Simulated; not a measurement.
# What other settings do to the phonons of BaS (Fm-3m)

Wanted: the effect of changed and faulty phonon settings on BaS (Fm-3m).

Program: an electronic-structure code. Level of theory: DFT LDA, scalar-relativistic, plane waves, PAW; PAW set soft_1. Results are calculated unless marked as measured.

## Step 1: Starting point

It takes space group Fm-3m (No. 225, cubic). Conventional cell: a = 6.272 Å, b = 6.272 Å, c = 6.272 Å, α = 90.00°, β = 90.00°, γ = 90.00°. Nearest to Ba lie 6 S at 3.14 Å. Nearest to S lie 6 Ba at 3.14 Å. Farther neighbours and most contacts between anions are not listed.

## Step 2: Modes at Γ

The cell comes from relaxations at this level that are not shown. The zone centre comes first: it holds the modes that light can see, as far as symmetry allows. The response to a homogeneous field gives the Born charges and the dielectric tensor, and its change with displacement the Raman tensors.

File input.yaml:

```yaml
crystal:
  lattice:
    - [0.0, 3.1357693427, 3.1357693427]
    - [3.1357693427, 0.0, 3.1357693427]
    - [3.1357693427, 3.1357693427, 0.0]
  atoms:
    - { symbol: Ba, position: [0.0, 0.0, 0.0] }
    - { symbol: S, position: [0.5, 0.5, 0.5] }
kpoints:
  mp_grid: { grid: [8, 8, 8] }
hamiltonian:
  xc: lda
  pseudopotentials: { kind: paw, paw: { folder: soft_1 }, xc_functional: pbe }
scf:
  occupations: { method: fixed }
output:
  eigenvalues: true
phonons:
  method: dfpt
  dielectric: true
  rigid_motions: translations
  raman: true
```

Launch:

```bash
dft run input.yaml --threads 4 --pin off --max-ram 10240MiB --backend cpu --events-out ev --progress --plain --runs-dir out
```

Numbers of over 12 decimals in the logs are rounded to 6 here.

The program printed:

```text
Engine: dft, x86_64-unknown-linux-gnu
Pseudopotentials: kind: paw
Pseudopotential: Ba, paw, valence charge 10, recommended cutoff 420 eV (normal), soft_1/Ba.paw
Pseudopotential: S, paw, valence charge 6, recommended cutoff 420 eV (normal), soft_1/S.paw
Functional definition: SPW92
  exchange = slater_x
  correlation = pw_c
Crystal: 2 atoms, lattice volume = 61.668 Å³
Basis set: ecut = 420 eV, 1243 PW (Γ), exchange–correlation on 60×60×60 points (8 copies of the dense FFT grid, shifted against one another)
Bands: 12, of which v1, the nominal top of the filled ones, is band 8 counted from 1 (7 counted from 0)
Symmetry: 48 space group operations
k-points: 59 of 512 (irreducible under 8 space group operations, time reversal used)
Non-local potential: Ba, projectors of the file, l = 0: 3, l = 1: 2, l = 2: 2, l = 3: 2
Non-local potential: S, projectors of the file, l = 0: 2, l = 1: 2, l = 2: 1
PAW form: soft (Blöchl's): semilocal exchange-correlation on the pseudo side does not see the compensation charge
PAW frozen core: Ba, regenerated for the run's functional, and the local potential with it (the file was generated under x = pbe(κ = 0.804, μ = 0.219515), c = pbe(β = 0.066725))
PAW frozen core: S, regenerated for the run's functional, and the local potential with it (the file was generated under x = pbe(κ = 0.804, μ = 0.219515), c = pbe(β = 0.066725))
PAW one-centre angular grid: Ba, 194 points (default); XC on 64 Gauss nodes
PAW one-centre angular grid: S, 110 points (default); XC on 64 Gauss nodes
Initial density: superposition of atomic densities (chi_scale 0.1, normalization cell, long waves kept (reshape's long-wave potential 0.00 eV rms))
Initial wavefunctions: pseudopotential atomic-orbital guess
Functional: x = slater, c = lda
SCF iter   1: F=—  HF=-6653.776179 eV  |F-HF|=—  |Δ(HF+E_count)|=         —  Δρ=2.24e-2  dr2=5.45e-1  ethr=3.10e-3  ⟨swp⟩=5.7  Hψ=4210  notcnv=0  defer=79
preconditioner: auto → none  [insulator: Δε(μ)=1.632 eV  Ē_g=11.948 eV  n_scr=14 (ndim 8)  ℏωp=17.7 eV  f_vac=0.000  ε∞_Penn≈3.2]
SCF iter   2: F=—  HF=-6653.598485 eV  |F-HF|=—  |Δ(HF+E_count)|=   1.78e-1  Δρ=8.71e-3  dr2=9.12e-2  ethr=3.10e-3  ⟨swp⟩=3.7  Hψ=1924  notcnv=0  defer=89
SCF iter   3: F=—  HF=-6653.582647 eV  |F-HF|=—  |Δ(HF+E_count)|=   1.58e-2  Δρ=4.62e-3  dr2=1.59e-2  ethr=5.70e-4  ⟨swp⟩=2.0  Hψ=990  notcnv=0  defer=107
SCF iter   4: F=—  HF=-6653.580347 eV  |F-HF|=—  |Δ(HF+E_count)|=   2.30e-3  Δρ=8.75e-4  dr2=5.54e-4  ethr=9.93e-5  ⟨swp⟩=2.3  Hψ=1035  notcnv=0  defer=111
SCF iter   5: F=—  HF=-6653.580400 eV  |F-HF|=—  |Δ(HF+E_count)|=   5.31e-5  Δρ=9.46e-5  dr2=3.55e-6  ethr=3.46e-6  ⟨swp⟩=2.5  Hψ=1124  notcnv=0  defer=114
SCF iter   6: F=—  HF=-6653.580400 eV  |F-HF|=—  |Δ(HF+E_count)|=   1.47e-7  Δρ=2.04e-5  dr2=3.87e-7  ethr=2.22e-8  ⟨swp⟩=2.0  Hψ=1180  notcnv=0  defer=60
SCF iter   7: F=—  HF=-6653.580400 eV  |F-HF|=—  |Δ(HF+E_count)|=   6.50e-7  Δρ=2.28e-6  dr2=4.34e-9  ethr=2.42e-9  ⟨swp⟩=2.0  Hψ=1167  notcnv=0  defer=29
SCF iter   8: F=-6653.580400 eV  HF=-6653.580400 eV  |F-HF|=2.91e-11  |Δ(HF+E_count)|=   2.07e-9  Δρ=2.20e-7  dr2=3.47e-11  ethr=1.00e-12  ⟨swp⟩=9.5  Hψ=6464  notcnv=0
SCF 1 converged in 8 iterations: F = -6653.580400 eV  dr2 = 3.47e-11
  greatest PAW one-centre occupation: 0.956 electrons in one spin orbital (limit 2), on the Ba atom at site 0 (counted from 0), in its partial waves of l = 0
DFPT response loops at Γ: preconditioner auto → none (the input reference at scf.mixing.eps_inf says where Resta's filter doesn't serve); β = 0.50; Broyden in place of MSR1
── the response to a field inside a basis, on 10×10×10 k-points: an SCF that follows is theirs, and a resumed run solves both again ──
Bands: 9, of which v1, the nominal top of the filled ones, is band 8 counted from 1 (7 counted from 0)
k-points: 110 of 1000 (irreducible under 12 space group operations)
Initial density: handed on by an earlier stage of this run
Initial wavefunctions: pseudopotential atomic-orbital guess (no wavefunctions were taken with the density)
Eigensolver: Dense (110 Hₖ)
SCF iter   1: F=—  HF=-6653.579608 eV  |F-HF|=—  |Δ(HF+E_count)|=         —  Δρ=6.56e-5  dr2=3.68e-7  ethr=1.00e-1
preconditioner: auto → none  [insulator: Δε(μ)=2.023 eV  Ē_g=10.147 eV  n_scr=14 (ndim 8)  ℏωp=17.7 eV  f_vac=0.000  ε∞_Penn≈4.0]
SCF iter   2: F=—  HF=-6653.579609 eV  |F-HF|=—  |Δ(HF+E_count)|=   3.93e-7  Δρ=3.30e-5  dr2=9.09e-8  ethr=2.30e-9
SCF iter   3: F=—  HF=-6653.579609 eV  |F-HF|=—  |Δ(HF+E_count)|=   1.37e-7  Δρ=1.56e-6  dr2=2.83e-9  ethr=5.68e-10
SCF iter   4: F=-6653.579609 eV  HF=-6653.579609 eV  |F-HF|=4.73e-11  |Δ(HF+E_count)|=  8.09e-10  Δρ=2.97e-7  dr2=7.64e-11  ethr=1.77e-11
SCF 1 converged in 4 iterations: F = -6653.579609 eV  dr2 = 7.64e-11
DFPT response loops at Γ: mixed as the last ones told, above
DFPT response loops at Γ: mixed as the last ones told, above
SCF converged after 8 iterations
Free energy (F): -6653.580400 eV
Harris-Foulkes:  -6653.580400 eV  (|F-HF|=2.91e-11)
Internal energy: -6653.580400 eV  (E = F + TS)
E sigma→0 (E₀):  -6653.580400 eV
Fermi energy:    6.083154 eV
--- Per-component energies (eV) ---
  E_band       = -45.338259
  E_kinetic    = 267.039828
  E_local      = -416.700101  (includes V_loc(G=0)·N_el)
  E_nonlocal   = 131.871092
  E_hartree    = 120.155503
  E_xc         = -286.013747
  E_vxc        = -213.128550  (∫ρ·V_xc dr)
  E_paw        = -5604.410155  (= ΣΔE_a)
  E_vpaw       = -54.731417  (= ΣTr[D̂ρ^β])
  E_aug_tail   = -0.000004  (compensation charges beyond the density's cutoff)
  E_ewald      = -865.958534
  E_core_change = 0.435718  (= ΣΔE_core)
  E_smearing   = -0.000000  (= −TS)
  E_closure    = -0.000000  (closes the sum)
  Σ components = -6653.580400   (vs F -6653.580400, Δ=0.00e0)
--- Band table (eV; the first three rows and the last of 59) ---
  k-point 0: bands = [... 4 lower, -4.2567, 6.0832, 6.0832, 6.0832, 9.7506, 9.9016, 9.9016, 9.9016]
  k-point 1: bands = [... 4 lower, -3.7925, 5.6475, 5.8625, 5.8625, 9.8745, 10.1384, 10.1384, 10.3815]
  k-point 2: bands = [... 4 lower, -3.2432, 4.8651, 5.4270, 5.4270, 10.0640, 10.8053, 10.8053, 11.6474]
  k-point 58: bands = [... 4 lower, -3.4276, 4.9102, 5.6828, 5.6828, 10.2578, 10.2578, 12.6337, 13.1119]
--- Phonons (Γ-DFPT): 2 representative perturbations + reference, on 59 of 512 k-points (Σ response iterations 6) ---
  k mesh reduced under 8 symmetry operations, with k and −k counted as one. Each operation leaves every solved perturbation unchanged. A smaller set is not considered because the run solves the response to a homogeneous field
  ASR residual: 3.267e-4 → 0.000e0 eV/Å²; symmetrization residual: 4.028e-6 eV/Å²
  ASR residual per site (eV/Å²): 3.27e-4 1.29e-4
  Γ frequencies (cm⁻¹): 0.00 0.00 0.00 151.42 151.42 151.42
  ε∞ (high-frequency dielectric tensor):
        5.130202    -0.000000     0.000000
       -0.000000     5.130202    -0.000000
        0.000000    -0.000000     5.130202
  ε⁰ (static dielectric tensor: ions relaxed, cell fixed):
       14.393999    -0.000000     0.000000
       -0.000000    14.393999    -0.000000
        0.000000    -0.000000    14.393999
  ε⁰ − ε∞ (ionic part):
        9.263797    -0.000000     0.000000
       -0.000000     9.263797    -0.000000
        0.000000    -0.000000     9.263797
  softest optical mode at Γ: 151.42 cm⁻¹; the repairs (sum rule, projections) moved no ω² at Γ by more than (1.14 cm⁻¹)²
  Born effective charges Z* (e; rows j = field, columns β = displacement):
    site 0:
         2.63042   -0.00000    0.00000
        -0.00000    2.63042   -0.00000
         0.00000   -0.00000    2.63042
    site 1:
        -2.63042    0.00000   -0.00000
         0.00000   -2.63042    0.00000
        -0.00000    0.00000   -2.63042
  Z* charge neutrality: 5.752e-4 e pre-enforcement
  solved inside a basis spanned on kpoints, on 10×10×10 k-points: ε∞ is read to err by 1.3e-2, Z* by 1.1e-2 e (field_mesh: kpoints solves on kpoints); Z* is corrected for what the basis lacks
  Raman tensors (in the event stream and the table raman_tensors.tsv): an entry may err by 1.4e-3 Å², one of the second-order susceptibility by 1.3e-19 pm/V (basis, points and sum rule); their sum over the sites missed zero by 5.541e-21 Å² ahead of its enforcement
  optical modes at Γ without the LO–TO term, one row a degenerate level:
      ω (cm⁻¹)  modes    IR ((D/Å)²/amu)  static Raman (Å⁴/amu)  depolarisation
        151.42      3            18.4244                 0.0000               —
  optical modes at Γ + LO–TO along q̂ = [1.0000, 0.0000, 0.0000]:
      ω (cm⁻¹)  modes    IR ((D/Å)²/amu)  static Raman (Å⁴/amu)  depolarisation
        151.42      2            12.2830                 0.0000               —
        253.64      1             6.1415                 0.0000               —
  optical modes at Γ + LO–TO along q̂ = [0.0000, 1.0000, 0.0000]:
      ω (cm⁻¹)  modes    IR ((D/Å)²/amu)  static Raman (Å⁴/amu)  depolarisation
        151.42      2            12.2830                 0.0000               —
        253.64      1             6.1415                 0.0000               —
  optical modes at Γ + LO–TO along q̂ = [0.0000, 0.0000, 1.0000]:
      ω (cm⁻¹)  modes    IR ((D/Å)²/amu)  static Raman (Å⁴/amu)  depolarisation
        151.42      2            12.2830                 0.0000               —
        253.64      1             6.1415                 0.0000               —
```

Elapsed: 45 s, on 4 threads of AMD EPYC 9R14 (Zen 4), shared host; peak memory 0.94 GiB.

In the SCF lines HF is the Harris–Foulkes energy and dr2 the Hartree energy of the density residual, in eV; the loop may stop once dr2 is under the threshold and the program's other checks hold. Hψ counts applications of the Hamiltonian.

This step gave:

```yaml
gap_on_the_k_mesh: 1.915 eV
volume_per_atom: 30.83 Å³
sum_rule_residual_before_enforcement: 3.27e-4 eV/Å²
miss_of_the_charge_sum_rule: 5.75e-4 e
estimated_error_of_the_dielectric_tensor: 0.01274
estimated_error_of_the_born_charges: 0.01090 e
point_group: m-3m
highest_optical_mode_at_the_zone_centre_no_lo_to_term: 151.4 cm⁻¹
lowest_optical_zone_centre_mode: 151.4 cm⁻¹
mean_high_frequency_dielectric_constant: 5.130
largest_born_charge_third_of_the_trace: 2.630 e
mean_static_dielectric_constant: 14.39
top_of_the_zone_centre_spectrum_with_the_field: 253.6 cm⁻¹
```

Without the LO-TO term. Patterns of degenerate modes are one choice out of their space. The modes at Γ (shares of kinetic energy by element, %):

```
mode  frequency (cm⁻¹)  symmetry  Ba %  S %
   1               0.0  acoustic    81   19
   2               0.0  acoustic    81   19
   3               0.0  acoustic    81   19
   4             151.4       T1u    19   81
   5             151.4       T1u    19   81
   6             151.4       T1u    19   81
```

Displacements in mode 5 (151.4 cm⁻¹), the largest set to 1:
```
Ba1 -0.23  0.00  0.00
S2   1.00  0.00  0.00
```

Before it was imposed, the acoustic sum rule was missed by 3.3e-4 eV/Å² and the charge sum rule by 5.8e-4 e. Small misses are needed for a sound result but don't prove that mesh and cutoff are converged. The lowest optical mode is real, 151 cm⁻¹.

## Step 3: Response at finite wavevector

Stability and thermal properties need the whole zone. Linear response on a 4×4×4 q mesh gives force constants as far as a supercell of that size would, and the tensors from the zone-centre run are typed in so that the long-range dipole term is interpolated apart.

input.yaml, the sections that differ from step 2:

```yaml
phonons:
  method: dfpt
  qmesh: [4, 4, 4]
  temperatures: { t_max: 1000, t_step: 50 }
  qpath:
    path:
      - [[0.0, 0.0, 0.0], [0.5, 0.0, 0.5], [0.625, 0.25, 0.625]]
      - [[0.375, 0.375, 0.75], [0.0, 0.0, 0.0], [0.5, 0.5, 0.5], [0.5, 0.25, 0.75], [0.5, 0.0, 0.5]]
    npoints: 10
  non_analytic_term:
    high_frequency_dielectric_tensor: [[5.1302, 0.0, 0.0], [0.0, 5.1302, 0.0], [0.0, 0.0, 5.1302]]
    born_effective_charges:
      - { species: Ba, tensor: [[2.6304, 0.0, 0.0], [0.0, 2.6304, 0.0], [0.0, 0.0, 2.6304]] }
      - { species: S, tensor: [[-2.6304, 0.0, 0.0], [0.0, -2.6304, 0.0], [0.0, 0.0, -2.6304]] }
    source: "zone-centre run at this cell"
# crystal, kpoints, hamiltonian, scf, output: as in step 2
```

The program printed:

```text
[...]
Crystal: 2 atoms, lattice volume = 61.668 Å³
Basis set: ecut = 420 eV, 1243 PW (Γ), exchange–correlation on 60×60×60 points (8 copies of the dense FFT grid, shifted against one another)
Bands: 12, of which v1, the nominal top of the filled ones, is band 8 counted from 1 (7 counted from 0)
Symmetry: 48 space group operations
k-points: 29 of 512
[...]
SCF iter   1: F=—  HF=-6653.776245 eV  |F-HF|=—  |Δ(HF+E_count)|=         —  Δρ=2.24e-2  dr2=5.44e-1  ethr=3.10e-3  ⟨swp⟩=5.5  Hψ=2052  notcnv=0  defer=37
[...]
SCF iter   9: F=-6653.580400 eV  HF=-6653.580400 eV  |F-HF|=1.82e-12  |Δ(HF+E_count)|=  1.73e-11  Δρ=1.47e-8  dr2=1.22e-13  ethr=1.00e-12  ⟨swp⟩=9.2  Hψ=2626  notcnv=0
SCF 1 converged in 9 iterations: F = -6653.580400 eV  dr2 = 1.22e-13
[...]
NSCF: frozen V_eff on 29 k-points
[...]
DFPT response loops at q = (0, 0, 0) (fractional): preconditioner auto → none (the input reference at scf.mixing.eps_inf says where Resta's filter doesn't serve); β = 0.50; Broyden in place of MSR1
[...]
SCF converged after 9 iterations
Free energy (F): -6653.580400 eV
[...]
Internal energy: -6653.580400 eV  (E = F + TS)
E sigma→0 (E₀):  -6653.580400 eV
Fermi energy:    6.083156 eV
[...]
--- Band table (eV; the first three rows and the last of 29) ---
  k-point 0: bands = [... 4 lower, -4.2567, 6.0832, 6.0832, 6.0832, 9.7506, 9.9016, 9.9016, 9.9016]
  k-point 1: bands = [... 4 lower, -3.7925, 5.6475, 5.8625, 5.8625, 9.8745, 10.1384, 10.1384, 10.3815]
  k-point 2: bands = [... 4 lower, -3.2432, 4.8651, 5.4270, 5.4270, 10.0640, 10.8053, 10.8053, 11.6474]
  k-point 28: bands = [... 4 lower, -3.4276, 4.9102, 5.6828, 5.6828, 10.2578, 10.2578, 12.6337, 13.1119]
--- Phonons (Γ-DFPT): 2 representative perturbations + reference (Σ response iterations 6) ---
  ASR residual: 1.788e-5 → 0.000e0 eV/Å²; symmetrization residual: 3.532e-6 eV/Å²
  ASR residual per site (eV/Å²): 1.79e-5 9.52e-6
  Γ frequencies (cm⁻¹): 0.00 0.00 0.00 151.42 151.42 151.42
--- Phonons (arbitrary-q DFPT): 8 irreducible q on the 4×4×4 mesh ---
  q = [0.0000, 0.0000, 0.0000] (star 1, of the zone-centre solve; hermiticity 3.22e-6, symmetrization 3.00e-13): -0.00 -0.00 0.00 151.42 151.42 151.42
  q = [0.0000, 0.0000, 0.2500] (star 8, 2 solved perturbations on 288 of 512 k-point pairs; hermiticity 1.30e-6, symmetrization 1.61e-13): 57.35 57.35 88.98 163.49 163.49 244.49
[...]
q = [0.0000, 0.2500, 0.2500] (star 6, 4 solved perturbations in 528 linear systems a pass and spin channel, the states on 164 of 512 k-point pairs; hermiticity 3.89e-7, symmetrization 3.35e-14): 45.40 45.40 103.57 159.76 159.76 221.20
[...]
sum rule: each row above includes the acoustic sum rule's correction from the zone centre's row sums; it moved no ω² by more than (0.28 cm⁻¹)²
  mesh force constants: q→R imaginary residual 3.17e-18; ASR residual 1.788e-5 → 0.000e0 eV/Å²; symmetrization residual 5.329e-15 eV/Å²
  interpolated dispersion: 63 rows × 6 modes
  density of states and harmonic sums: on the 20×20×20 q-mesh, interpolated from the force constants of a 4×4×4 supercell (with the dipole–dipole term of supplied tensors)
  largest difference from the sums on the solved wave vectors: F 1.27e-2 eV, S 1.67e-5 and C_V 4.00e-6 eV/K
  zero-point energy: 0.049642 eV/cell   skipped modes (ω ≤ 0): 3   left out of the sums: 6.25e-5 of the cell's modes: C_V's classical limit lies that fraction below 3 k_B per atom; for a crystal, a wire or a layer, F and S can be off by more, and a phonons.interpolated_qmesh denser along its periods is the remedy for the sampling
```

The job ended after 49 s (4 threads; peak memory 1.1 GiB; 3.1 min of CPU time).

Numbers from this step:

| Quantity | Value |
| --- | --- |
| sum-rule residual before enforcement | 1.79e-5 eV/Å² |
| lowest frequency on the path | 0 cm⁻¹ |
| highest frequency on the path or at a solved wavevector | 253.6 cm⁻¹ |
| mean frequency | 133.5 cm⁻¹ |
| Debye temperature (second moment) | 268 K |
| logarithmic mean frequency | 120.9 cm⁻¹ |
| lowest mode on the q mesh (acoustic modes at Γ apart) | 45.4 cm⁻¹ |
| zero-point energy per atom | 24.82 meV |
| heat capacity at 300 K | 23.98 J/(mol atoms K) |
| vibrational entropy at 300 K | 39.03 J/(mol atoms K) |
| edges of the widest gap between branches, on path and mesh | 137.1, 151.4 cm⁻¹ |

Frequencies (cm⁻¹) solved at each irreducible wavevector; negative means imaginary. Frequencies by wavevector, by row:

```
q in reciprocal lattice units  star  mode 1  mode 2  mode 3  mode 4  mode 5  mode 6
                        0 0 0     1       0       0       0   151.4   151.4   151.4
                     0 0 0.25     8    57.4    57.4      89   163.5   163.5   244.5
                     0 0 -0.5     4    77.8    77.8   137.1   173.5   173.5   228.1
                  0 0.25 0.25     6    45.4    45.4   103.6   159.8   159.8   221.2
                  0 0.25 -0.5    24    72.6    85.9   112.6   166.6   173.3     205
                 0 0.25 -0.25    12    70.9      78     118   169.9   170.8   219.9
                  0 -0.5 -0.5     3    62.9    62.9   105.5   160.3   160.3   177.9
              0.25 -0.5 -0.25     6    88.3    88.3    97.7   172.8   172.8   186.9
```

Symmetry leaves 8 wavevectors to solve. The lowest mode among them, the acoustic zeros apart, lies at q = (0, 0.25, 0.25) and is real, 45.4 cm⁻¹.

## Step 4: Test: finite displacements in a 3×3×3 supercell

The change under test: finite displacements in a 3×3×3 supercell. Against the base run the input also has no typed dielectric and Born tensors and a cap on SCF iterations.

This step: DFT LDA, scalar-relativistic, plane waves, PAW.

input.yaml, the sections that differ from step 3:

```yaml
scf:
  occupations: { method: fixed }
  max_iter: 70
phonons:
  method: fd
  supercell: [3, 3, 3]
  temperatures: { t_max: 1000, t_step: 50 }
  qpath:
    path:
      - [[0.0, 0.0, 0.0], [0.5, 0.0, 0.5], [0.625, 0.25, 0.625]]
      - [[0.375, 0.375, 0.75], [0.0, 0.0, 0.0], [0.5, 0.5, 0.5], [0.5, 0.25, 0.75], [0.5, 0.0, 0.5]]
    npoints: 10
# crystal, kpoints, hamiltonian, output: as in step 3
```

The program printed:

```text
Error: 3 input errors — fix all and re-run
  1. invalid value for `phonons.supercell`: axis 0: the count 3 must divide kpoints.mp_grid.grid dimension 8 — the displaced supercells solve the k-mesh folded onto them, whose points must be the deck's own; the next dimension that the batch's repeats divide is 9
  2. invalid value for `phonons.supercell`: axis 1: the count 3 must divide kpoints.mp_grid.grid dimension 8 — the displaced supercells solve the k-mesh folded onto them, whose points must be the deck's own; the next dimension that the batch's repeats divide is 9
  3. invalid value for `phonons.supercell`: axis 2: the count 3 must divide kpoints.mp_grid.grid dimension 8 — the displaced supercells solve the k-mesh folded onto them, whose points must be the deck's own; the next dimension that the batch's repeats divide is 9
```

Wall time 0.04 s (4 threads); peak memory 0.047 GiB.

The input was rejected at the start.

The program's message: “Error: 3 input errors — fix all and re-run
  1. invalid value for `phonons.supercell`: axis 0: the count 3 must divide kpoints.mp_grid.grid dimension 8 — the displaced supercells solve the k-mesh fold …”

The fault put into the input: a supercell that doesn't divide the k mesh.

(Part 1 of 3 ends here.)

[Logs are printed without paths, hosts, clocks, repeated set-up lines and the standing remarks that a program may print on its own settings, such as how far it seeks lower states.]

[Hosts, paths, dates, database ids (printed as entryN), source tags and the programs' standing remarks are cut or masked in the printed files.]
